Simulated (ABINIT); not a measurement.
# CsI (Pm-3m): a self-consistent loop beyond G0W0, cycle by cycle, part 4 of 4

Aim: iterate the self-energy on CsI (Pm-3m) and follow the gap from cycle to cycle.

ABINIT 10.8.3; PBE and many-body steps on it, plane waves. Known limits of the many-body steps: not at the basis limit; no spin-orbit coupling.

So far. Step 20 (Self-consistent COHSEX, cycle 6): Against the cycle before, the gap moves by −0.030 eV.

### Step 22. Screening, 4×4×4 mesh, 118 bands, screening to 108.8 eV

This step: RPA screening on PBE from quasiparticle energies and orbitals, plane waves, norm-conserving pseudopotentials.

The input, run.abi:

```
acell 3*1.0 Angstrom
rprim 
  4.566700000000 0.000000000000 0.000000000000
  0.000000000000 4.566700000000 0.000000000000
  0.000000000000 0.000000000000 4.566700000000
ntypat 2
znucl 55 53
natom 2
typat 1 2
xred 
  0.000000000000 0.000000000000 0.000000000000
  0.500000000000 0.500000000000 0.500000000000
pp_dirpath "pseudos"
pseudos "Cs.upf, I.upf"
ecut 31
ngkpt 4 4 4
nshiftk 1
shiftk 0 0 0
kptopt 1
chksymbreak 0
istwfk *1
occopt 1
irdwfk 1
optdriver 3
nband 118
ecuteps 4
inclvkb 2
awtr 1
symchi 1
gwcalctyp 27
nfreqre 1
nfreqim 0
irdqps 1
nqptdm 9
qptdm 
  0.2500000000 0.0000000000 0.0000000000
  0.5000000000 0.0000000000 0.0000000000
  0.2500000000 0.2500000000 0.0000000000
  0.5000000000 0.2500000000 0.0000000000
  0.5000000000 0.5000000000 0.0000000000
  0.2500000000 0.2500000000 0.2500000000
  0.5000000000 0.2500000000 0.2500000000
  0.5000000000 0.5000000000 0.2500000000
  0.5000000000 0.5000000000 0.5000000000
indata_prefix "in"
outdata_prefix "out"
tmpdata_prefix "tmp"
```

The input, mrgscr.stdin:

```
2
merged
q0_SCR
out_SCR
1
```

The run is started by

```
> OMP_NUM_THREADS=1 mpirun -n 8 abinit run.abi > log; mrgscr < mrgscr.stdin
```

Numbers of over 12 decimals in the logs are rounded to 6 here.

What it wrote:

```text
.Version 10.8.3 of ABINIT. v10.8.2 released Aug 2026.

 Symmetries : space group Pm -3 m (#221); Bravais cP (primitive cubic)
[... echo of the input left out ...]
== DATASET  1 ==================================================================
-   mpi_nproc: 8, omp_nthreads: 1 (-1 if OMP is not activated)

--- !DatasetInfo
iteration_state: {dtset: 1, }
dimensions: {natom: 2, nkpt: 10, mband: 118, nsppol: 1, nspinor: 1, nspden: 1, mpw: 5400, }
cutoff_energies: {ecut:  31.0, pawecutdg:  -1.0, }
[...]
q-point number  1        q = ( 0.250000, 0.000000, 0.000000) [r.l.u.]
--------------------------------------------------------------------------------
[... chi0 elements left out ...]
  Average fulfillment of the sum rule on Im[epsilon] for q-point    2 :    133.48  [%]

--------------------------------------------------------------------------------
  q-point number  2        q = ( 0.500000, 0.000000, 0.000000) [r.l.u.]
--------------------------------------------------------------------------------
[... chi0 elements left out ...]
  Average fulfillment of the sum rule on Im[epsilon] for q-point    3 :    122.79  [%]

 [... 7 further q-points ...]
```

The job ended after 8.2 s (8 MPI ranks of AMD EPYC 9R45, shared host; peak memory 1.6 GiB; 64 s of CPU time).

Numbers from this step:

| Quantity | Value |
| --- | --- |
| plasma frequency | 15.22 eV |
| plane waves in the screening matrix | 251 |

This screening reads the quasiparticle levels of the cycle before.

### Step 23. Self-consistent COHSEX, cycle 7

This step: self-consistent COHSEX on PBE, plane waves, norm-conserving pseudopotentials.

run.abi, as its differences from that of step 22:

```diff
@@ -23,14 +23,10 @@
 irdwfk 1
-optdriver 3
+optdriver 4
 nband 118
-ecuteps 4
-inclvkb 2
-awtr 1
-symchi 1
 gwcalctyp 27
-nfreqre 1
-nfreqim 0
-irdqps 1
-nqptdm 9
-qptdm 
+ecutsigx 31
+symsigma 0
+nkptgw 10
+kptgw 
+  0.0000000000 0.0000000000 0.0000000000
   0.2500000000 0.0000000000 0.0000000000
@@ -44,2 +40,17 @@
   0.5000000000 0.5000000000 0.5000000000
+bdgw 
+  1 36
+  1 36
+  1 36
+  1 36
+  1 36
+  1 36
+  1 36
+  1 36
+  1 36
+  1 36
+ecuteps 4
+irdscr 1
+irdqps 1
+rhoqpmix 0.3
 indata_prefix "in"
```

The run is started by

```
> OMP_NUM_THREADS=1 mpirun -n 8 abinit run.abi > log
```

What it wrote:

```text
.Version 10.8.3 of ABINIT. v10.8.2 released Aug 2026.

 Symmetries : space group Pm -3 m (#221); Bravais cP (primitive cubic)
[... echo of the input left out ...]
== DATASET  1 ==================================================================
-   mpi_nproc: 8, omp_nthreads: 1 (-1 if OMP is not activated)

--- !DatasetInfo
iteration_state: {dtset: 1, }
dimensions: {natom: 2, nkpt: 10, mband: 118, nsppol: 1, nspinor: 1, nspden: 1, mpw: 5400, }
cutoff_energies: {ecut:  31.0, pawecutdg:  -1.0, }
[...]
.  kptgw no:  3; Maximum DeltaE = (   0.009   0.000) for band index:  2
[...]
.  kptgw no:  9; Maximum DeltaE = (   0.010   0.000) for band index:  2
.  kptgw no: 10; Maximum DeltaE = (   0.010  -0.000) for band index:  2

== END DATASET(S) ==============================================================
================================================================================

 -outvars: echo values of variables after computation  --------
           etotal      0.0000000000E+00
            nband         118
             nkpt          10
          spgroup         221
 [... the other variables as echoed above ...]

 Calculation completed.
```

Elapsed: 71 s, on 8 MPI ranks; peak memory 5.8 GiB; 9.5 min of CPU time.

This step gave:

- quasiparticle gap on the mesh: 7.243 eV
- gap of the density functional on the mesh: 3.883 eV
- k of the valence top: 0.5, 0.5, 0
- k of the conduction bottom: 0, 0, 0
- least direct quasiparticle gap on the computed points: 7.337 eV

Against the cycle before, the gap moves by −0.017 eV.

### Step 24. Screening, 4×4×4 mesh, 118 bands, screening to 108.8 eV

This step: RPA screening on PBE, plane waves, norm-conserving pseudopotentials.

The input, run.abi:

```
acell 3*1.0 Angstrom
rprim 
  4.566700000000 0.000000000000 0.000000000000
  0.000000000000 4.566700000000 0.000000000000
  0.000000000000 0.000000000000 4.566700000000
ntypat 2
znucl 55 53
natom 2
typat 1 2
xred 
  0.000000000000 0.000000000000 0.000000000000
  0.500000000000 0.500000000000 0.500000000000
pp_dirpath "pseudos"
pseudos "Cs.upf, I.upf"
ecut 31
ngkpt 4 4 4
nshiftk 1
shiftk 0 0 0
kptopt 1
chksymbreak 0
istwfk *1
occopt 1
irdwfk 1
optdriver 3
nband 118
ecuteps 4
inclvkb 2
awtr 1
symchi 1
gwcalctyp 27
nfreqre 1
nfreqim 0
mbpt_sciss 3.608 eV
nqptdm 1
qptdm 
  0 0 0
indata_prefix "in"
outdata_prefix "out"
tmpdata_prefix "tmp"
```

What it wrote:

```text
.Version 10.8.3 of ABINIT. v10.8.2 released Aug 2026.

 Symmetries : space group Pm -3 m (#221); Bravais cP (primitive cubic)
[... echo of the input left out ...]
== DATASET  1 ==================================================================
-   mpi_nproc: 8, omp_nthreads: 1 (-1 if OMP is not activated)

--- !DatasetInfo
iteration_state: {dtset: 1, }
dimensions: {natom: 2, nkpt: 10, mband: 118, nsppol: 1, nspinor: 1, nspden: 1, mpw: 5400, }
cutoff_energies: {ecut:  31.0, pawecutdg:  -1.0, }
[...]
[... chi0 elements left out ...]
 For q-point:  0.000010 0.000020 0.000030
  dielectric constant =   2.5026
  dielectric constant without local fields =   2.8976

  Average fulfillment of the sum rule on Im[epsilon] for q-point    1 :    104.20  [%]
[... wings left out ...]
== END DATASET(S) ==============================================================
================================================================================

 -outvars: echo values of variables after computation  --------
           etotal      0.0000000000E+00
            nband         118
             nkpt          10
          spgroup         221
 [... the other variables as echoed above ...]

 Calculation completed.
```

It took 4.2 s on 8 MPI ranks; peak memory 1.4 GiB.

This step gave:

```
ε∞ with local fields, on this mesh, along the program's q direction : 2.503
the same without local fields                                       : 2.898
plasma frequency                                                    : 15.22 eV
plane waves in the screening matrix                                 : 251
```

This screening uses the functional's bands under a rigid shift, the mean opening of the cycle before.

### Step 25. Screening, 4×4×4 mesh, 118 bands, screening to 108.8 eV

This step: RPA screening on PBE from quasiparticle energies and orbitals, plane waves, norm-conserving pseudopotentials.

run.abi, as its differences from that of step 24:

```diff
@@ -32,6 +32,14 @@
 nfreqim 0
-mbpt_sciss 3.608 eV
-nqptdm 1
+irdqps 1
+nqptdm 9
 qptdm 
-  0 0 0
+  0.2500000000 0.0000000000 0.0000000000
+  0.5000000000 0.0000000000 0.0000000000
+  0.2500000000 0.2500000000 0.0000000000
+  0.5000000000 0.2500000000 0.0000000000
+  0.5000000000 0.5000000000 0.0000000000
+  0.2500000000 0.2500000000 0.2500000000
+  0.5000000000 0.2500000000 0.2500000000
+  0.5000000000 0.5000000000 0.2500000000
+  0.5000000000 0.5000000000 0.5000000000
 indata_prefix "in"
```

mrgscr.stdin is that of step 22.

The run is started by

```
> OMP_NUM_THREADS=1 mpirun -n 8 abinit run.abi > log; mrgscr < mrgscr.stdin
```

What it wrote:

```text
.Version 10.8.3 of ABINIT. v10.8.2 released Aug 2026.

 Symmetries : space group Pm -3 m (#221); Bravais cP (primitive cubic)
[... echo of the input left out ...]
== DATASET  1 ==================================================================
-   mpi_nproc: 8, omp_nthreads: 1 (-1 if OMP is not activated)

--- !DatasetInfo
iteration_state: {dtset: 1, }
dimensions: {natom: 2, nkpt: 10, mband: 118, nsppol: 1, nspinor: 1, nspden: 1, mpw: 5400, }
cutoff_energies: {ecut:  31.0, pawecutdg:  -1.0, }
[...]
q-point number  1        q = ( 0.250000, 0.000000, 0.000000) [r.l.u.]
--------------------------------------------------------------------------------
[... chi0 elements left out ...]
  Average fulfillment of the sum rule on Im[epsilon] for q-point    2 :    133.44  [%]

--------------------------------------------------------------------------------
  q-point number  2        q = ( 0.500000, 0.000000, 0.000000) [r.l.u.]
--------------------------------------------------------------------------------
[... chi0 elements left out ...]
  Average fulfillment of the sum rule on Im[epsilon] for q-point    3 :    122.76  [%]

 [... 7 further q-points ...]
```

It took 8 s on 8 MPI ranks; peak memory 1.6 GiB; 63 s of CPU time.

Numbers from this step:

```
plasma frequency                    : 15.22 eV
plane waves in the screening matrix : 251
```

This screening reads the quasiparticle levels of the cycle before.

### Step 26. Self-consistent COHSEX, cycle 8

This step: self-consistent COHSEX on PBE, plane waves, norm-conserving pseudopotentials.

run.abi, as its differences from that of step 25:

```diff
@@ -23,14 +23,10 @@
 irdwfk 1
-optdriver 3
+optdriver 4
 nband 118
-ecuteps 4
-inclvkb 2
-awtr 1
-symchi 1
 gwcalctyp 27
-nfreqre 1
-nfreqim 0
-irdqps 1
-nqptdm 9
-qptdm 
+ecutsigx 31
+symsigma 0
+nkptgw 10
+kptgw 
+  0.0000000000 0.0000000000 0.0000000000
   0.2500000000 0.0000000000 0.0000000000
@@ -44,2 +40,17 @@
   0.5000000000 0.5000000000 0.5000000000
+bdgw 
+  1 36
+  1 36
+  1 36
+  1 36
+  1 36
+  1 36
+  1 36
+  1 36
+  1 36
+  1 36
+ecuteps 4
+irdscr 1
+irdqps 1
+rhoqpmix 0.3
 indata_prefix "in"
```

The run is started by

```
> OMP_NUM_THREADS=1 mpirun -n 8 abinit run.abi > log
```

What it wrote:

```text
.Version 10.8.3 of ABINIT. v10.8.2 released Aug 2026.

 Symmetries : space group Pm -3 m (#221); Bravais cP (primitive cubic)
[... echo of the input left out ...]
== DATASET  1 ==================================================================
-   mpi_nproc: 8, omp_nthreads: 1 (-1 if OMP is not activated)

--- !DatasetInfo
iteration_state: {dtset: 1, }
dimensions: {natom: 2, nkpt: 10, mband: 118, nsppol: 1, nspinor: 1, nspden: 1, mpw: 5400, }
cutoff_energies: {ecut:  31.0, pawecutdg:  -1.0, }
[...]
.  kptgw no:  3; Maximum DeltaE = (   0.005  -0.000) for band index:  1
[...]
.  kptgw no:  9; Maximum DeltaE = (   0.005   0.000) for band index:  1
.  kptgw no: 10; Maximum DeltaE = (   0.005  -0.000) for band index:  1

== END DATASET(S) ==============================================================
================================================================================

 -outvars: echo values of variables after computation  --------
           etotal      0.0000000000E+00
            nband         118
             nkpt          10
          spgroup         221
 [... the other variables as echoed above ...]

 Calculation completed.
```

The job ended after 66 s (8 MPI ranks; peak memory 5.8 GiB).

This step gave:

| Quantity | Value |
| --- | --- |
| quasiparticle gap on the mesh | 7.238 eV |
| gap of the density functional on the mesh | 3.883 eV |
| k of the valence top | 0.5, 0.5, 0 |
| k of the conduction bottom | 0, 0, 0 |
| least direct quasiparticle gap on the computed points | 7.332 eV |

Against the cycle before, the gap moves by −0.005 eV.

### Step 27. The runs together

Times are wall times on 8 MPI ranks of AMD EPYC 9R45, shared host, good to a factor of about two. A run's time includes the screening step that it read.

```csv
run,mesh,bands,screening cutoff (eV),DFT gap (eV),gap on the mesh (eV),direct (eV),ε∞ used,time
G0W0,4×4×4,118,108.8,3.883,5.591,5.688,3.12,19 s
"self-consistent COHSEX, cycle 1",4×4×4,118,108.8,3.883,6.626,6.714,3.12,81 s
"self-consistent COHSEX, cycle 2",4×4×4,118,108.8,3.883,7.261,7.348,2.57,89 s
"self-consistent COHSEX, cycle 3",4×4×4,118,108.8,3.883,7.359,7.448,2.50,86 s
"self-consistent COHSEX, cycle 4",4×4×4,118,108.8,3.883,7.334,7.424,2.49,91 s
"self-consistent COHSEX, cycle 5",4×4×4,118,108.8,3.883,7.290,7.383,2.49,90 s
"self-consistent COHSEX, cycle 6",4×4×4,118,108.8,3.883,7.260,7.353,2.50,88 s
"self-consistent COHSEX, cycle 7",4×4×4,118,108.8,3.883,7.243,7.337,2.50,84 s
"self-consistent COHSEX, cycle 8",4×4×4,118,108.8,3.883,7.238,7.332,2.50,78 s
```

### Step 28. Outcome

```json
{
  "G0W0": "5.591 eV",
  "self-consistent COHSEX, cycle 1": "6.626 eV",
  "self-consistent COHSEX, cycle 2": "7.261 eV",
  "self-consistent COHSEX, cycle 3": "7.359 eV",
  "self-consistent COHSEX, cycle 4": "7.334 eV",
  "self-consistent COHSEX, cycle 5": "7.290 eV",
  "self-consistent COHSEX, cycle 6": "7.260 eV",
  "self-consistent COHSEX, cycle 7": "7.243 eV",
  "self-consistent COHSEX, cycle 8": "7.238 eV",
  "known limits": "not at the basis limit; no spin-orbit coupling"
}
```

**Reading.** Only the bands that the input lists are updated; the others, empty or deep, keep the functional's energies or take a rigid shift. Self-consistent COHSEX ends at 7.24 eV, +1.65 eV from G0W0, after 8 cycles that took 11 min beside the first screening; the last moved the gap by 0.005 eV. Bands and cutoff are finite, so the gap is not at the basis limit. The miss can reach some tenths of an eV and take either sign; the mesh is an error of its own. In the updated screening the q = 0 part is built from Kohn-Sham bands under a rigid shift, the other q from the quasiparticle levels. The many-body steps are scalar-relativistic: spin-orbit coupling is not in them.

[Paths, hosts, dates, memory and timing lines, banners, echoed tables and standing remarks are left out of the program output.]

[Logs are printed without paths, hosts, clocks, repeated set-up lines and the standing remarks that a program may print on its own settings, such as how far it seeks lower states.]

[Runs of the session that timed out or met a known fault of the program may be left out.]

[Hosts, paths, dates, database ids (printed as entryN), source tags and the programs' standing remarks are cut or masked in the printed files.]

[G0W0 gaps are taken among the corrected bands and points alone; a level outside them can change the order at an edge.]

[Where the unnamed code stands beside ABINIT at settings called matched, ABINIT's density can come from a denser mesh and the files from another edition; pairs whose starting gaps differed by over 0.03 eV were left out, so agreement reads better than it is.]
